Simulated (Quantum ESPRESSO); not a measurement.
# Zn2SeS: band edges against volume, part 2 of 3

How do the gap and the masses of Zn2SeS follow its volume? The cell was relaxed beforehand at this level; its volume lies 2.0 % under that of the starting entry.

Quantum ESPRESSO 7.5; DFT PBEsol, scalar-relativistic, plane waves, GBRV ultrasoft pseudopotentials.

So far, gap (eV): step 4 (band edges, V/V0 = 1) 1.43; step 6 (cell volume -2.0 %) 1.50; step 8 (cell volume +2.0 %) 1.35.

### Step 9. Cell, V/V0 = 0.96

The cell differs from the one that the last finished run ended in (a 6.771 → 6.636 Å, b 6.771 → 6.636 Å, c 6.771 → 6.636 Å).

relax.in reads:

```
&CONTROL
  calculation   = 'vc-relax'
  prefix        = 'x'
  outdir        = './tmp'
  pseudo_dir    = './pseudo'
  tprnfor       = .true.
  tstress       = .true.
  forc_conv_thr = 1.5d-04
  etot_conv_thr = 1.0d-06
  nstep         = 40
/
&SYSTEM
  ibrav       = 0
  nat         = 4
  ntyp        = 3
  ecutwfc     = 45.0
  ecutrho     = 270.0
  occupations = 'smearing'
  smearing    = 'gaussian'
  degauss     = 0.001
/
&ELECTRONS
  conv_thr         = 1.0d-10
  mixing_beta      = 0.7
  electron_maxstep = 100
/
&IONS
/
&CELL
  press_conv_thr = 0.1
  cell_dofree    = 'shape'
/
ATOMIC_SPECIES
 Zn     65.3800  Zn.upf
 Se     78.9710  Se.upf
 S      32.0600  S.upf
CELL_PARAMETERS angstrom
     1.914483281    1.105327438    6.257117598
    -1.914483281    1.105327438    6.257117598
     0.000000000   -2.210654875    6.257117598
ATOMIC_POSITIONS crystal
 Zn     0.003929241   0.003929241   0.003929241
 Zn     0.496223298   0.496223298   0.496223298
 Se     0.624329737   0.624329737   0.624329737
 S      0.125516724   0.125516724   0.125516724
K_POINTS automatic
 6 6 6 0 0 0
```

Command:

```sh
> OMP_NUM_THREADS=1 mpirun -n 4 pw.x -nk 4 -in relax.in > relax.out
```

Output:

```text
[banner, memory and clock lines left out]
Program PWSCF v.7.5

     Message from routine setup:
     using ibrav=0 with symmetry is DISCOURAGED, use correct ibrav instead

     G-vector sticks info

     bravais-lattice index     =            0
     lattice parameter (alat)  =      12.5405  a.u.
     unit-cell volume          =     536.1233 (a.u.)^3
     number of atoms/cell      =            4
     number of atomic types    =            3
[...]
atom    4 type  3   force =    -0.00000000   -0.00000000   -0.00010159

     Total force =     0.000212     Total SCF correction =     0.000001

     Computing stress (Cartesian axis) and pressure

          total   stress  (Ry/bohr**3)                   (kbar)     P=       32.58
[...]
0.00000000   0.00022149  -0.00000000            0.00       32.58       -0.00
  -0.00000000  -0.00000000   0.00022140           -0.00       -0.00       32.57

     XML data file, charge density, pseudopotentials, collected wavefunctions
[key lines of the parts left out:]
!    total energy              =    -990.00796031 Ry
the Fermi energy is     8.0819 ev
convergence has been achieved in  13 iterations
```

Run time: 4.2 min. Hardware: 4 MPI ranks of Arm Neoverse V1, shared host; peak memory 0.17 GiB; 17 min of CPU time.

Little changed from the start: no atom moved by 0.005 Å and no cell edge by 0.1 %.

The pressure is 3.26 GPa.

### Step 10. Band edges, V/V0 = 0.96

bands.in reads:

```
&CONTROL
  verbosity = 'high'
  calculation   = 'bands'
  prefix        = 'x'
  outdir        = './tmp'
  pseudo_dir    = './pseudo'
/
&SYSTEM
  nbnd = 36
  ibrav       = 0
  nat         = 4
  ntyp        = 3
  ecutwfc     = 45.0
  ecutrho     = 270.0
  occupations = 'smearing'
  smearing    = 'gaussian'
  degauss     = 0.001
/
&ELECTRONS
  diago_full_acc = .true.
  diago_thr_init = 1.0d-9
  conv_thr         = 1.0d-10
  mixing_beta      = 0.7
  electron_maxstep = 100
/
ATOMIC_SPECIES
 Zn     65.3800  Zn.upf
 Se     78.9710  Se.upf
 S      32.0600  S.upf
CELL_PARAMETERS angstrom
     1.914296529    1.105219617    6.258338502
    -1.914296529    1.105219617    6.258338502
     0.000000000   -2.210439232    6.258338502
ATOMIC_POSITIONS crystal
 Zn     0.004073620   0.004073620   0.004073620
 Zn     0.496074918   0.496074918   0.496074918
 Se     0.624139809   0.624139809   0.624139809
 S      0.125710652   0.125710652   0.125710652
K_POINTS crystal
 106
   0.000000000  0.000000000  0.000000000 1
   0.002437358 -0.002437358  0.000000000 1
   0.001407209  0.001407209 -0.002814419 1
   0.007968364  0.007968364  0.007968364 1
   0.002718520 -0.000728425 -0.001990095 1
   0.000728425 -0.002718520  0.001990095 1
   0.007357957  0.003911012  0.005634484 1
  -0.003911012 -0.007357957 -0.005634484 1
      [... 98 more points cut here ...]
```

Command:

```sh
> OMP_NUM_THREADS=1 mpirun -n 4 pw.x -nk 4 -in bands.in > bands.out
```

Output:

```text
[banner, memory and clock lines left out]
Program PWSCF v.7.5

     Atomic positions and unit cell read from directory:
     ./tmp/x.save/
     Atomic positions from file used, from input discarded

     Message from routine setup:
     using ibrav=0 with symmetry is DISCOURAGED, use correct ibrav instead

     G-vector sticks info

     bravais-lattice index     =            0
     lattice parameter (alat)  =      12.5405  a.u.
     unit-cell volume          =     536.1233 (a.u.)^3
     number of atoms/cell      =            4
     number of atomic types    =            3
[...]
13.9391  16.1072  18.2532  18.9325

          k =-0.0000 0.0000 0.0084 (  2743 PWs)   bands (ev):

  -117.6523-117.5094 -71.9868 -71.9782 -71.9782 -71.8388 -71.8388 -71.8330
[...]
13.9386  16.1060  18.2532  18.9378

     [... levels at further points cut ...]
          k = 0.0183-0.0183-0.0183 (  2744 PWs)   bands (ev):

  -117.6523-117.5094 -71.9868 -71.9782 -71.9782 -71.8388 -71.8388 -71.8330
[...]
1.0780   1.1964   1.1972   1.3098   1.6005   6.2215   6.2314   7.3097
     7.5216   7.5358   9.1430  10.3854  13.2637  13.2757  13.3569  13.9301
    13.9441  16.1116  18.2677  18.8804

     XML data file, pseudopotentials, collected wavefunctions
```

It took 1.8 min on 4 MPI ranks; peak memory 0.17 GiB.

Principal masses from central differences at 0.008 and 0.03 1/Å; none where several bands meet, where no mass tensor could be fitted or where the gap at the point is too small for a parabola; 0.04 and 0.08 1/Å away from Γ, extrapolated to zero step, since the plane-wave count jumps with k. Band extrema:

| band | point | k1 | k2 | k3 | valleys in the zone | degeneracy | E - E_VBM (eV) | direct gap there (eV) | m1 (m_e) | m2 (m_e) | m3 (m_e) | DOS mass of one valley (m_e) | conductivity mass (m_e) | non-parabolicity (1/eV) |
| --- | --- | --- | --- | --- | --- | --- | --- | --- | --- | --- | --- | --- | --- | --- |
| conduction | Γ | 0 | 0 | 0 | 1 | 1 | 1.578 | 1.578 | 0.139 | 0.139 | 0.143 | 0.14 | 0.14 | - |
| valence | Γ | 0 | 0 | 0 | 1 | 2 | 0 | 1.578 | - | - | - | - | - | - |

The gap is 1.578 eV, +152 meV against the first member of the series.

### Step 11. Cell, V/V0 = 1.04

The cell differs from the one that the last finished run ended in (a 6.637 → 6.816 Å, b 6.637 → 6.816 Å, c 6.637 → 6.816 Å).

Edit relax.in of step 9 so:

```diff
@@ -37,5 +37,5 @@
 CELL_PARAMETERS angstrom
-     1.914483281    1.105327438    6.257117598
-    -1.914483281    1.105327438    6.257117598
-     0.000000000   -2.210654875    6.257117598
+     1.966250956    1.135215519    6.426310212
+    -1.966250956    1.135215519    6.426310212
+     0.000000000   -2.270431038    6.426310212
 ATOMIC_POSITIONS crystal
```

Command:

```sh
> OMP_NUM_THREADS=1 mpirun -n 4 pw.x -nk 4 -in relax.in > relax.out
```

Output:

```text
[banner, memory and clock lines left out]
Program PWSCF v.7.5

     Message from routine setup:
     using ibrav=0 with symmetry is DISCOURAGED, use correct ibrav instead

     G-vector sticks info

     bravais-lattice index     =            0
     lattice parameter (alat)  =      12.8796  a.u.
     unit-cell volume          =     580.8003 (a.u.)^3
     number of atoms/cell      =            4
     number of atomic types    =            3
[...]
atom    4 type  3   force =    -0.00000000   -0.00000000    0.00008912

     Total force =     0.000177     Total SCF correction =     0.000000

     Computing stress (Cartesian axis) and pressure

          total   stress  (Ry/bohr**3)                   (kbar)     P=      -25.69
[...]
-0.00000000  -0.00017465  -0.00000000           -0.00      -25.69       -0.00
   0.00000000   0.00000000  -0.00017461            0.00        0.00      -25.69

     XML data file, charge density, pseudopotentials, collected wavefunctions
[key lines of the parts left out:]
!    total energy              =    -990.00931852 Ry
the Fermi energy is     6.8025 ev
convergence has been achieved in  13 iterations
```

Run time: 4.2 min. Hardware: 4 MPI ranks; peak memory 0.17 GiB.

The pressure is -2.57 GPa.

### Step 12. Band edges, V/V0 = 1.04

bands.in reads:

```
&CONTROL
  verbosity = 'high'
  calculation   = 'bands'
  prefix        = 'x'
  outdir        = './tmp'
  pseudo_dir    = './pseudo'
/
&SYSTEM
  nbnd = 36
  ibrav       = 0
  nat         = 4
  ntyp        = 3
  ecutwfc     = 45.0
  ecutrho     = 270.0
  occupations = 'smearing'
  smearing    = 'gaussian'
  degauss     = 0.001
/
&ELECTRONS
  diago_full_acc = .true.
  diago_thr_init = 1.0d-9
  conv_thr         = 1.0d-10
  mixing_beta      = 0.7
  electron_maxstep = 100
/
ATOMIC_SPECIES
 Zn     65.3800  Zn.upf
 Se     78.9710  Se.upf
 S      32.0600  S.upf
CELL_PARAMETERS angstrom
     1.966420521    1.135313417    6.425201977
    -1.966420521    1.135313417    6.425201977
     0.000000000   -2.270626834    6.425201977
ATOMIC_POSITIONS crystal
 Zn     0.003817031   0.003817031   0.003817031
 Zn     0.496343743   0.496343743   0.496343743
 Se     0.624511546   0.624511546   0.624511546
 S      0.125326680   0.125326680   0.125326680
K_POINTS crystal
 106
   0.000000000  0.000000000  0.000000000 1
   0.002503724 -0.002503724  0.000000000 1
   0.001445526  0.001445526 -0.002891052 1
   0.008180821  0.008180821  0.008180821 1
   0.002792542 -0.000748259 -0.002044282 1
   0.000748259 -0.002792542  0.002044282 1
   0.007555115  0.004014314  0.005784714 1
  -0.004014314 -0.007555115 -0.005784714 1
      [... 98 more points cut here ...]
```

Command:

```sh
> OMP_NUM_THREADS=1 mpirun -n 4 pw.x -nk 4 -in bands.in > bands.out
```

Output:

```text
[banner, memory and clock lines left out]
Program PWSCF v.7.5

     Atomic positions and unit cell read from directory:
     ./tmp/x.save/
     Atomic positions from file used, from input discarded

     Message from routine setup:
     using ibrav=0 with symmetry is DISCOURAGED, use correct ibrav instead

     G-vector sticks info

     bravais-lattice index     =            0
     lattice parameter (alat)  =      12.8796  a.u.
     unit-cell volume          =     580.8003 (a.u.)^3
     number of atoms/cell      =            4
     number of atomic types    =            3
[...]
12.8382  14.7472  16.7724  17.4841

          k = 0.0000 0.0000 0.0087 (  2935 PWs)   bands (ev):

  -118.5445-118.4130 -72.8805 -72.8711 -72.8711 -72.7436 -72.7436 -72.7362
[...]
12.8378  14.7461  16.7724  17.4835

     [... levels at further points cut ...]
          k = 0.0188-0.0188-0.0188 (  2935 PWs)   bands (ev):

  -118.5445-118.4130 -72.8805 -72.8711 -72.8711 -72.7436 -72.7436 -72.7362
[...]
0.1978   0.3083   0.3087   0.4089   1.0127   5.2293   5.2391   6.1956
     6.3844   6.4007   7.7149   9.0987  12.2124  12.2247  12.2825  12.8294
    12.8430  14.7490  16.7875  17.4764

     XML data file, pseudopotentials, collected wavefunctions
```

Wall time 74 s (4 MPI ranks); peak memory 0.17 GiB; 5 min of CPU time.

Principal masses from central differences at 0.008 and 0.03 1/Å; none where several bands meet, where no mass tensor could be fitted or where the gap at the point is too small for a parabola; 0.04 and 0.08 1/Å away from Γ, extrapolated to zero step, since the plane-wave count jumps with k. Band extrema:

| band | point | k1 | k2 | k3 | valleys in the zone | degeneracy | E - E_VBM (eV) | direct gap there (eV) | m1 (m_e) | m2 (m_e) | m3 (m_e) | DOS mass of one valley (m_e) | conductivity mass (m_e) | non-parabolicity (1/eV) |
| --- | --- | --- | --- | --- | --- | --- | --- | --- | --- | --- | --- | --- | --- | --- |
| conduction | Γ | 0 | 0 | 0 | 1 | 1 | 1.282 | 1.282 | 0.12 | 0.12 | 0.123 | 0.121 | 0.121 | 0.78 |
| valence | Γ | 0 | 0 | 0 | 1 | 2 | 0 | 1.282 | - | - | - | - | - | - |

The gap is 1.282 eV, -144 meV against the first member of the series.

### Step 13. Cell, V/V0 = 0.94

The cell differs from the one that the last finished run ended in (a 6.815 → 6.590 Å, b 6.815 → 6.590 Å, c 6.815 → 6.590 Å).

Edit relax.in of step 11 so:

```diff
@@ -37,5 +37,5 @@
 CELL_PARAMETERS angstrom
-     1.966250956    1.135215519    6.426310212
-    -1.966250956    1.135215519    6.426310212
-     0.000000000   -2.270431038    6.426310212
+     1.901094848    1.097597622    6.213360099
+    -1.901094848    1.097597622    6.213360099
+     0.000000000   -2.195195244    6.213360099
 ATOMIC_POSITIONS crystal
```

Command:

```sh
> OMP_NUM_THREADS=1 mpirun -n 4 pw.x -nk 4 -in relax.in > relax.out
```

Output:

```text
[banner, memory and clock lines left out]
Program PWSCF v.7.5

     Message from routine setup:
     using ibrav=0 with symmetry is DISCOURAGED, use correct ibrav instead

     G-vector sticks info

     bravais-lattice index     =            0
     lattice parameter (alat)  =      12.4528  a.u.
     unit-cell volume          =     524.9541 (a.u.)^3
     number of atoms/cell      =            4
     number of atomic types    =            3
[...]
atom    4 type  3   force =    -0.00000000   -0.00000000   -0.00002631

     Total force =     0.000059     Total SCF correction =     0.000001

     Computing stress (Cartesian axis) and pressure

          total   stress  (Ry/bohr**3)                   (kbar)     P=       51.61
[...]
-0.00000000   0.00035089  -0.00000000           -0.00       51.62       -0.00
  -0.00000000  -0.00000000   0.00035070           -0.00       -0.00       51.59

     XML data file, charge density, pseudopotentials, collected wavefunctions
[key lines of the parts left out:]
!    total energy              =    -990.00452420 Ry
the Fermi energy is     8.4343 ev
convergence has been achieved in  13 iterations
```

It took 4.7 min on 4 MPI ranks; peak memory 0.17 GiB; 19 min of CPU time.

The pressure is 5.16 GPa.

### Step 14. Band edges, V/V0 = 0.94

bands.in reads:

```
&CONTROL
  verbosity = 'high'
  calculation   = 'bands'
  prefix        = 'x'
  outdir        = './tmp'
  pseudo_dir    = './pseudo'
/
&SYSTEM
  nbnd = 36
  ibrav       = 0
  nat         = 4
  ntyp        = 3
  ecutwfc     = 45.0
  ecutrho     = 270.0
  occupations = 'smearing'
  smearing    = 'gaussian'
  degauss     = 0.001
/
&ELECTRONS
  diago_full_acc = .true.
  diago_thr_init = 1.0d-9
  conv_thr         = 1.0d-10
  mixing_beta      = 0.7
  electron_maxstep = 100
/
ATOMIC_SPECIES
 Zn     65.3800  Zn.upf
 Se     78.9710  Se.upf
 S      32.0600  S.upf
CELL_PARAMETERS angstrom
     1.900821398    1.097439746    6.215147920
    -1.900821398    1.097439746    6.215147920
     0.000000000   -2.194879492    6.215147920
ATOMIC_POSITIONS crystal
 Zn     0.004170191   0.004170191   0.004170191
 Zn     0.495974792   0.495974792   0.495974792
 Se     0.624047334   0.624047334   0.624047334
 S      0.125806683   0.125806683   0.125806683
K_POINTS crystal
 106
   0.000000000  0.000000000  0.000000000 1
   0.002420201 -0.002420201  0.000000000 1
   0.001397304  0.001397304 -0.002794607 1
   0.007913372  0.007913372  0.007913372 1
   0.002699383 -0.000723298 -0.001976086 1
   0.000723298 -0.002699383  0.001976086 1
   0.007306940  0.003884259  0.005595599 1
  -0.003884259 -0.007306940 -0.005595599 1
      [... 98 more points cut here ...]
```

Command:

```sh
> OMP_NUM_THREADS=1 mpirun -n 4 pw.x -nk 4 -in bands.in > bands.out
```

Output:

```text
[banner, memory and clock lines left out]
Program PWSCF v.7.5

     Atomic positions and unit cell read from directory:
     ./tmp/x.save/
     Atomic positions from file used, from input discarded

     Message from routine setup:
     using ibrav=0 with symmetry is DISCOURAGED, use correct ibrav instead

     G-vector sticks info

     bravais-lattice index     =            0
     lattice parameter (alat)  =      12.4528  a.u.
     unit-cell volume          =     524.9541 (a.u.)^3
     number of atoms/cell      =            4
     number of atomic types    =            3
[...]
14.2423  16.4737  18.6596  19.2749

          k =-0.0000-0.0000 0.0084 (  2713 PWs)   bands (ev):

  -117.4119-117.2635 -71.7459 -71.7378 -71.7378 -71.5927 -71.5927 -71.5875
[...]
14.2419  16.4725  18.6597  19.2776

     [... levels at further points cut ...]
          k = 0.0182-0.0182-0.0182 (  2713 PWs)   bands (ev):

  -117.4119-117.2635 -71.7459 -71.7378 -71.7378 -71.5927 -71.5927 -71.5875
[...]
1.3153   1.4374   1.4384   1.5475   1.7701   6.4971   6.5071   7.6198
     7.8387   7.8524   9.5367  10.7416  13.5511  13.5631  13.6529  14.2334
    14.2475  16.4789  18.6739  19.2279

     XML data file, pseudopotentials, collected wavefunctions
```

Run time: 1.9 min. Hardware: 4 MPI ranks; peak memory 0.17 GiB; 7.4 min of CPU time.

Principal masses from central differences at 0.008 and 0.03 1/Å; none where several bands meet, where no mass tensor could be fitted or where the gap at the point is too small for a parabola; 0.04 and 0.08 1/Å away from Γ, extrapolated to zero step, since the plane-wave count jumps with k. Band extrema:

```
      band  point  k1  k2  k3  valleys in the zone  degeneracy  E - E_VBM (eV)  direct gap there (eV)  m1 (m_e)  m2 (m_e)  m3 (m_e)  DOS mass of one valley (m_e)  conductivity mass (m_e)  non-parabolicity (1/eV)
conduction      Γ   0   0   0                    1           1           1.656                  1.656     0.144     0.144     0.148                         0.145                    0.145                        -
   valence      Γ   0   0   0                    1           2               0                  1.656         -         -         -                             -                        -                        -
```

The gap is 1.656 eV, +229 meV against the first member of the series.

### Step 15. Cell, V/V0 = 1.06

The cell differs from the one that the last finished run ended in (a 6.591 → 6.859 Å, b 6.591 → 6.859 Å, c 6.591 → 6.859 Å).

Edit relax.in of step 13 so:

```diff
@@ -37,5 +37,5 @@
 CELL_PARAMETERS angstrom
-     1.901094848    1.097597622    6.213360099
-    -1.901094848    1.097597622    6.213360099
-     0.000000000   -2.195195244    6.213360099
+     1.978775185    1.142446386    6.467243227
+    -1.978775185    1.142446386    6.467243227
+     0.000000000   -2.284892772    6.467243228
 ATOMIC_POSITIONS crystal
```

Command:

```sh
> OMP_NUM_THREADS=1 mpirun -n 4 pw.x -nk 4 -in relax.in > relax.out
```

Output:

```text
[banner, memory and clock lines left out]
Program PWSCF v.7.5

     Message from routine setup:
     using ibrav=0 with symmetry is DISCOURAGED, use correct ibrav instead

     G-vector sticks info

     bravais-lattice index     =            0
     lattice parameter (alat)  =      12.9616  a.u.
     unit-cell volume          =     591.9695 (a.u.)^3
     number of atoms/cell      =            4
     number of atomic types    =            3
[...]
atom    4 type  3   force =     0.00000000    0.00000000    0.00011896

     Total force =     0.000260     Total SCF correction =     0.000000

     Computing stress (Cartesian axis) and pressure

          total   stress  (Ry/bohr**3)                   (kbar)     P=      -36.67
[...]
-0.00000000  -0.00024924  -0.00000000           -0.00      -36.66       -0.00
   0.00000000  -0.00000000  -0.00024927            0.00       -0.00      -36.67

     XML data file, charge density, pseudopotentials, collected wavefunctions
[key lines of the parts left out:]
!    total energy              =    -990.00715811 Ry
the Fermi energy is     6.5091 ev
convergence has been achieved in  13 iterations
```

It took 4.3 min on 4 MPI ranks; peak memory 0.17 GiB.

The pressure is -3.67 GPa.

(Part 2 of 3 ends here.)

[Launcher and loader lines and one remark on files are left out of these logs.]

[Logs are printed without paths, hosts, clocks, repeated set-up lines and the standing remarks that a program may print on its own settings, such as how far it seeks lower states.]

[Hosts, paths, dates, database ids (printed as entryN), source tags and the programs' standing remarks are cut or masked in the printed files.]
